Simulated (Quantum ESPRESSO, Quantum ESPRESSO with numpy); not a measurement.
# SrO: band edges against volume, part 2 of 2

How do the gap and the masses of SrO follow its volume? The cell was relaxed beforehand at this level; its volume lies 3.5 % over that of the starting entry.

Quantum ESPRESSO 7.5; DFT PBE, scalar-relativistic, plane waves, SSSP efficiency pseudopotentials.

So far, gap (eV): step 4 (band edges, V/V0 = 1) 3.33; step 6 (cell volume -2.0 %) 3.32; step 8 (cell volume +2.0 %) 3.33; step 10 (cell volume -4.0 %) 3.31; step 12 (cell volume +4.0 %) 3.34.

The database entry behind the starting cell differs from later determinations by our own check (about 0.5 % short), so it need not match the best structure at ambient conditions.

## 14. Band edges, V/V0 = 0.94

bands.in reads:

```
 &control
  verbosity = 'high'
    calculation='bands',
    prefix='x',
    outdir='./tmp',
    pseudo_dir='./pseudo',
 /
 &system
  nbnd = 16
    ibrav=0,
    nat=2,
    ntyp=2,
    ecutwfc=60.0,
    ecutrho=480.0,
    occupations='smearing',
    smearing='gaussian',
    degauss=0.001,
 /
 &electrons
  diago_full_acc = .true.
  diago_thr_init = 1.0d-9
    conv_thr=1.0d-10,
    mixing_beta=0.7,
    electron_maxstep=100,
 /
ATOMIC_SPECIES
 Sr     87.6200  Sr.upf
 O      15.9990  O.upf
CELL_PARAMETERS angstrom
     0.000000000    2.542962171    2.542962171
     2.542962171    0.000000000    2.542962171
     2.542962171    2.542962171    0.000000000
ATOMIC_POSITIONS crystal
 Sr     0.500000000   0.500000000   0.500000000
 O      0.000000000   0.000000000   0.000000000
K_POINTS crystal
 212
   0.000000000  0.500000000  0.500000000 1
   0.000000000  0.516189000  0.516189000 1
   0.016189000  0.500000000  0.516189000 1
   0.016189000  0.516189000  0.500000000 1
   0.011447352  0.511447352  0.522894703 1
  -0.011447352  0.511447352  0.500000000 1
   0.011447352  0.522894703  0.511447352 1
  -0.011447352  0.500000000  0.511447352 1
      [... 204 more points cut here ...]
```

The run is started by

```console
$ OMP_NUM_THREADS=1 mpirun -n 4 pw.x -nk 4 -in bands.in > bands.out
```

Elapsed: 15 s, on 4 MPI ranks of Intel Xeon Platinum 8488C (Sapphire Rapids), shared host; peak memory 0.26 GiB.

Principal masses from central differences at 0.008 and 0.03 1/Å; none where several bands meet, where no mass tensor could be fitted or where the gap at the point is too small for a parabola; 0.04 and 0.08 1/Å away from Γ, extrapolated to zero step, since the plane-wave count jumps with k. Band extrema:

```
      band  point  k1   k2   k3  valleys in the zone  degeneracy  E - E_VBM (eV)  direct gap there (eV)  m1 (m_e)  m2 (m_e)  m3 (m_e)  DOS mass of one valley (m_e)  conductivity mass (m_e)  non-parabolicity (1/eV)
conduction      X   0  0.5  0.5                    3           1           3.296                  3.349     0.391     0.391      1.22                         0.571                    0.505                        -
conduction      Γ   0    0    0                    1           1           4.251                  4.251     0.342     0.342     0.342                         0.342                    0.342                        -
   valence      Γ   0    0    0                    1           3               0                  4.251         -         -         -                             -                        -                        -
   valence      X   0  0.5  0.5                    3           2         -0.0527                  3.349         -         -         -                             -                        -                        -
```

The gap is 3.296 eV, -30 meV against the first member of the series.

## 15. Cell, V/V0 = 1.06

The cell differs from the one that the last finished run ended in (a 3.596 → 3.743 Å, b 3.596 → 3.743 Å, c 3.596 → 3.743 Å).

scf.in reads:

```
 &control
    calculation='scf',
    prefix='x',
    outdir='./tmp',
    pseudo_dir='./pseudo',
    tprnfor=.true.,
    tstress=.true.,
 /
 &system
    ibrav=0,
    nat=2,
    ntyp=2,
    ecutwfc=60.0,
    ecutrho=480.0,
    occupations='smearing',
    smearing='gaussian',
    degauss=0.001,
 /
 &electrons
    conv_thr=1.0d-10,
    mixing_beta=0.7,
    electron_maxstep=100,
 /
ATOMIC_SPECIES
 Sr     87.6200  Sr.upf
 O      15.9990  O.upf
CELL_PARAMETERS angstrom
     0.000000000    2.646869748    2.646869748
     2.646869748    0.000000000    2.646869748
     2.646869748    2.646869748    0.000000000
ATOMIC_POSITIONS crystal
 Sr     0.500000000   0.500000000   0.500000000
 O      0.000000000   0.000000000   0.000000000
K_POINTS automatic
 6 6 6 0 0 0
```

The run is started by

```console
$ OMP_NUM_THREADS=1 mpirun -n 4 pw.x -nk 4 -in scf.in > scf.out
```

Run time: 9.1 s. Hardware: 4 MPI ranks; peak memory 0.26 GiB; 35 s of CPU time.

The pressure is -4.37 GPa.

The run ends at a pressure of -4.37 GPa.

## 16. Band edges, V/V0 = 1.06

bands.in reads:

```
 &control
  verbosity = 'high'
    calculation='bands',
    prefix='x',
    outdir='./tmp',
    pseudo_dir='./pseudo',
 /
 &system
  nbnd = 16
    ibrav=0,
    nat=2,
    ntyp=2,
    ecutwfc=60.0,
    ecutrho=480.0,
    occupations='smearing',
    smearing='gaussian',
    degauss=0.001,
 /
 &electrons
  diago_full_acc = .true.
  diago_thr_init = 1.0d-9
    conv_thr=1.0d-10,
    mixing_beta=0.7,
    electron_maxstep=100,
 /
ATOMIC_SPECIES
 Sr     87.6200  Sr.upf
 O      15.9990  O.upf
CELL_PARAMETERS angstrom
     0.000000000    2.646869748    2.646869748
     2.646869748    0.000000000    2.646869748
     2.646869748    2.646869748    0.000000000
ATOMIC_POSITIONS crystal
 Sr     0.500000000   0.500000000   0.500000000
 O      0.000000000   0.000000000   0.000000000
K_POINTS crystal
 212
   0.000000000  0.500000000  0.500000000 1
   0.000000000  0.516850496  0.516850496 1
   0.016850496  0.500000000  0.516850496 1
   0.016850496  0.516850496  0.500000000 1
   0.011915100  0.511915100  0.523830200 1
  -0.011915100  0.511915100  0.500000000 1
   0.011915100  0.523830200  0.511915100 1
  -0.011915100  0.500000000  0.511915100 1
      [... 204 more points cut here ...]
```

The run is started by

```console
$ OMP_NUM_THREADS=1 mpirun -n 4 pw.x -nk 4 -in bands.in > bands.out
```

It took 16 s on 4 MPI ranks; peak memory 0.26 GiB; 63 s of CPU time.

Principal masses from central differences at 0.008 and 0.03 1/Å; none where several bands meet, where no mass tensor could be fitted or where the gap at the point is too small for a parabola; 0.04 and 0.08 1/Å away from Γ, extrapolated to zero step, since the plane-wave count jumps with k. Band extrema:

```
      band  point  k1   k2   k3  valleys in the zone  degeneracy  E - E_VBM (eV)  direct gap there (eV)  m1 (m_e)  m2 (m_e)  m3 (m_e)  DOS mass of one valley (m_e)  conductivity mass (m_e)  non-parabolicity (1/eV)
conduction      X   0  0.5  0.5                    3           1           3.338                  3.467     0.422     0.422      1.24                         0.604                    0.541                        -
conduction      Γ   0    0    0                    1           1           3.409                  3.409     0.328     0.328     0.328                         0.328                    0.328                        -
   valence      Γ   0    0    0                    1           3               0                  3.409         -         -         -                             -                        -                        -
   valence      X   0  0.5  0.5                    3           2         -0.1295                  3.467         -         -         -                             -                        -                        -
```

The gap is 3.338 eV, +12 meV against the first member of the series.

## 17. Cell, V/V0 = 0.91

The cell differs from the one that the last finished run ended in (a 3.743 → 3.558 Å, b 3.743 → 3.558 Å, c 3.743 → 3.558 Å).

Edit scf.in of step 15 so:

```diff
@@ -27,5 +27,5 @@
 CELL_PARAMETERS angstrom
-     0.000000000    2.646869748    2.646869748
-     2.646869748    0.000000000    2.646869748
-     2.646869748    2.646869748    0.000000000
+     0.000000000    2.515616372    2.515616372
+     2.515616372    0.000000000    2.515616372
+     2.515616372    2.515616372    0.000000000
 ATOMIC_POSITIONS crystal
```

The run is started by

```console
$ OMP_NUM_THREADS=1 mpirun -n 4 pw.x -nk 4 -in scf.in > scf.out
```

The job ended after 7.2 s (4 MPI ranks; peak memory 0.26 GiB; 28 s of CPU time).

The pressure is 9.90 GPa.

The run ends at a pressure of 9.90 GPa.

## 18. Band edges, V/V0 = 0.91

bands.in reads:

```
 &control
  verbosity = 'high'
    calculation='bands',
    prefix='x',
    outdir='./tmp',
    pseudo_dir='./pseudo',
 /
 &system
  nbnd = 16
    ibrav=0,
    nat=2,
    ntyp=2,
    ecutwfc=60.0,
    ecutrho=480.0,
    occupations='smearing',
    smearing='gaussian',
    degauss=0.001,
 /
 &electrons
  diago_full_acc = .true.
  diago_thr_init = 1.0d-9
    conv_thr=1.0d-10,
    mixing_beta=0.7,
    electron_maxstep=100,
 /
ATOMIC_SPECIES
 Sr     87.6200  Sr.upf
 O      15.9990  O.upf
CELL_PARAMETERS angstrom
     0.000000000    2.515616372    2.515616372
     2.515616372    0.000000000    2.515616372
     2.515616372    2.515616372    0.000000000
ATOMIC_POSITIONS crystal
 Sr     0.500000000   0.500000000   0.500000000
 O      0.000000000   0.000000000   0.000000000
K_POINTS crystal
 212
   0.000000000  0.500000000  0.500000000 1
   0.000000000  0.516014911  0.516014911 1
   0.016014911  0.500000000  0.516014911 1
   0.016014911  0.516014911  0.500000000 1
   0.011324252  0.511324252  0.522648505 1
  -0.011324252  0.511324252  0.500000000 1
   0.011324252  0.522648505  0.511324252 1
  -0.011324252  0.500000000  0.511324252 1
      [... 204 more points cut here ...]
```

The run is started by

```console
$ OMP_NUM_THREADS=1 mpirun -n 4 pw.x -nk 4 -in bands.in > bands.out
```

Run time: 15 s. Hardware: 4 MPI ranks; peak memory 0.26 GiB; 59 s of CPU time.

Principal masses from central differences at 0.008 and 0.03 1/Å; none where several bands meet, where no mass tensor could be fitted or where the gap at the point is too small for a parabola; 0.04 and 0.08 1/Å away from Γ, extrapolated to zero step, since the plane-wave count jumps with k. Band extrema:

```
      band  point  k1   k2   k3  valleys in the zone  degeneracy  E - E_VBM (eV)  direct gap there (eV)  m1 (m_e)  m2 (m_e)  m3 (m_e)  DOS mass of one valley (m_e)  conductivity mass (m_e)  non-parabolicity (1/eV)
conduction      X   0  0.5  0.5                    3           1           3.273                  3.298     0.383     0.383      1.21                         0.562                    0.496                        -
conduction      Γ   0    0    0                    1           1             4.5                    4.5     0.346     0.346     0.346                         0.346                    0.346                        -
   valence      Γ   0    0    0                    1           3               0                    4.5         -         -         -                             -                        -                        -
   valence      X   0  0.5  0.5                    3           2         -0.0254                  3.298         -         -         -                             -                        -                        -
```

The gap is 3.273 eV, -53 meV against the first member of the series.

## 19. Cell, V/V0 = 0.88

The cell differs from the one that the last finished run ended in (a 3.558 → 3.518 Å, b 3.558 → 3.518 Å, c 3.558 → 3.518 Å).

Edit scf.in of step 17 so:

```diff
@@ -27,5 +27,5 @@
 CELL_PARAMETERS angstrom
-     0.000000000    2.515616372    2.515616372
-     2.515616372    0.000000000    2.515616372
-     2.515616372    2.515616372    0.000000000
+     0.000000000    2.487662766    2.487662766
+     2.487662766    0.000000000    2.487662766
+     2.487662766    2.487662766    0.000000000
 ATOMIC_POSITIONS crystal
```

The run is started by

```console
$ OMP_NUM_THREADS=1 mpirun -n 4 pw.x -nk 4 -in scf.in > scf.out
```

The job ended after 5.8 s (4 MPI ranks; peak memory 0.26 GiB; 22 s of CPU time).

The pressure is 14.48 GPa.

The run ends at a pressure of 14.48 GPa.

## 20. Band edges, V/V0 = 0.88

bands.in reads:

```
 &control
  verbosity = 'high'
    calculation='bands',
    prefix='x',
    outdir='./tmp',
    pseudo_dir='./pseudo',
 /
 &system
  nbnd = 16
    ibrav=0,
    nat=2,
    ntyp=2,
    ecutwfc=60.0,
    ecutrho=480.0,
    occupations='smearing',
    smearing='gaussian',
    degauss=0.001,
 /
 &electrons
  diago_full_acc = .true.
  diago_thr_init = 1.0d-9
    conv_thr=1.0d-10,
    mixing_beta=0.7,
    electron_maxstep=100,
 /
ATOMIC_SPECIES
 Sr     87.6200  Sr.upf
 O      15.9990  O.upf
CELL_PARAMETERS angstrom
     0.000000000    2.487662766    2.487662766
     2.487662766    0.000000000    2.487662766
     2.487662766    2.487662766    0.000000000
ATOMIC_POSITIONS crystal
 Sr     0.500000000   0.500000000   0.500000000
 O      0.000000000   0.000000000   0.000000000
K_POINTS crystal
 212
   0.000000000  0.500000000  0.500000000 1
   0.000000000  0.515836953  0.515836953 1
   0.015836953  0.500000000  0.515836953 1
   0.015836953  0.515836953  0.500000000 1
   0.011198417  0.511198417  0.522396834 1
  -0.011198417  0.511198417  0.500000000 1
   0.011198417  0.522396834  0.511198417 1
  -0.011198417  0.500000000  0.511198417 1
      [... 204 more points cut here ...]
```

The run is started by

```console
$ OMP_NUM_THREADS=1 mpirun -n 4 pw.x -nk 4 -in bands.in > bands.out
```

The job ended after 13 s (4 MPI ranks; peak memory 0.26 GiB).

Principal masses from central differences at 0.008 and 0.03 1/Å; none where several bands meet, where no mass tensor could be fitted or where the gap at the point is too small for a parabola; 0.04 and 0.08 1/Å away from Γ, extrapolated to zero step, since the plane-wave count jumps with k. Band extrema:

```
      band  point  k1   k2   k3  valleys in the zone  degeneracy  E - E_VBM (eV)  direct gap there (eV)  m1 (m_e)  m2 (m_e)  m3 (m_e)  DOS mass of one valley (m_e)  conductivity mass (m_e)  non-parabolicity (1/eV)
conduction      X   0  0.5  0.5                    3           1           3.236                  3.236     0.375     0.375       1.2                         0.553                    0.487                        -
conduction      Γ   0    0    0                    1           1           4.762                  4.768     0.349     0.349     0.349                         0.349                    0.349                        -
   valence      Γ   0    0    0                    1           3         -0.0066                  4.768         -         -         -                             -                        -                        -
   valence      X   0  0.5  0.5                    3           2               0                  3.236         -         -         -                             -                        -                        -
```

The gap is 3.236 eV, -90 meV against the first member of the series.

## 21. The series

This step: DFT PBE, scalar-relativistic, plane waves, SSSP efficiency pseudopotentials (Quantum ESPRESSO with numpy post-processing).

Volume imposed; symmetry fixes shape and sites; hole masses are thermal values and scatter by a few per cent. Series, by row:

```
V/V0  strain of the first free axis  strain of the second free axis  pressure (GPa)  volume (Å³/atom)  gap (eV)  VBM  CBM  electron conductivity mass (m_e)  hole conductivity mass (m_e)
0.88                              -                               -           14.48             15.39     3.236    X    X                             0.487                          1.19
0.91                              -                               -             9.9             15.92     3.273    Γ    X                             0.496                          1.24
0.94                              -                               -            6.03             16.44     3.296    Γ    X                             0.505                           1.3
0.96                              -                               -            3.79             16.79     3.308    Γ    X                             0.511                          1.35
0.98                              -                               -            1.78             17.14     3.318    Γ    X                             0.517                          1.39
   1                              -                               -           -0.02             17.49     3.326    Γ    X                             0.523                          1.43
1.02                              -                               -           -1.62             17.84     3.332    Γ    X                             0.529                          1.47
1.04                              -                               -           -3.07             18.19     3.335    Γ    X                             0.535                          1.51
1.06                              -                               -           -4.37             18.54     3.338    Γ    X                             0.541                          1.54
```

## 22. What came out

```
V/V0 = 0.88 : gap 3.236 eV, electron conductivity mass 0.487 mₑ, pressure 14.5 GPa
V/V0 = 0.91 : gap 3.273 eV, electron conductivity mass 0.496 mₑ, pressure 9.9 GPa
V/V0 = 0.94 : gap 3.296 eV, electron conductivity mass 0.505 mₑ, pressure 6.0 GPa
V/V0 = 0.96 : gap 3.308 eV, electron conductivity mass 0.511 mₑ, pressure 3.8 GPa
V/V0 = 0.98 : gap 3.318 eV, electron conductivity mass 0.517 mₑ, pressure 1.8 GPa
V/V0 = 1    : gap 3.326 eV, electron conductivity mass 0.523 mₑ, pressure 0.0 GPa
V/V0 = 1.02 : gap 3.332 eV, electron conductivity mass 0.529 mₑ, pressure -1.6 GPa
V/V0 = 1.04 : gap 3.335 eV, electron conductivity mass 0.535 mₑ, pressure -3.1 GPa
V/V0 = 1.06 : gap 3.338 eV, electron conductivity mass 0.541 mₑ, pressure -4.4 GPa
```

A parabola through the 5 volumes nearest rest with the conduction minimum at X gives dE_g/dlnV = 0.33 eV at V/V0 = 1, and the pressures give a bulk modulus of 85 GPa there, so the gap moves by -4 meV/GPa. The structure type is kept, and no dislocations or phase changes relieve the strain. Masses in the series are curvatures where the edge is a single band and thermal averages where it is degenerate or crowded, so they are not all alike in kind. Semilocal functionals usually give gaps that are too small, and light masses that are too light along with them. Spin–orbit coupling is left out, which can shift and split bands of the heavier elements.

[Launcher and loader lines and one remark on files are left out of these logs.]

[Logs are printed without paths, hosts, clocks, repeated set-up lines and the standing remarks that a program may print on its own settings, such as how far it seeks lower states.]

[Hosts, paths, dates, database ids (printed as entryN), source tags and the programs' standing remarks are cut or masked in the printed files.]
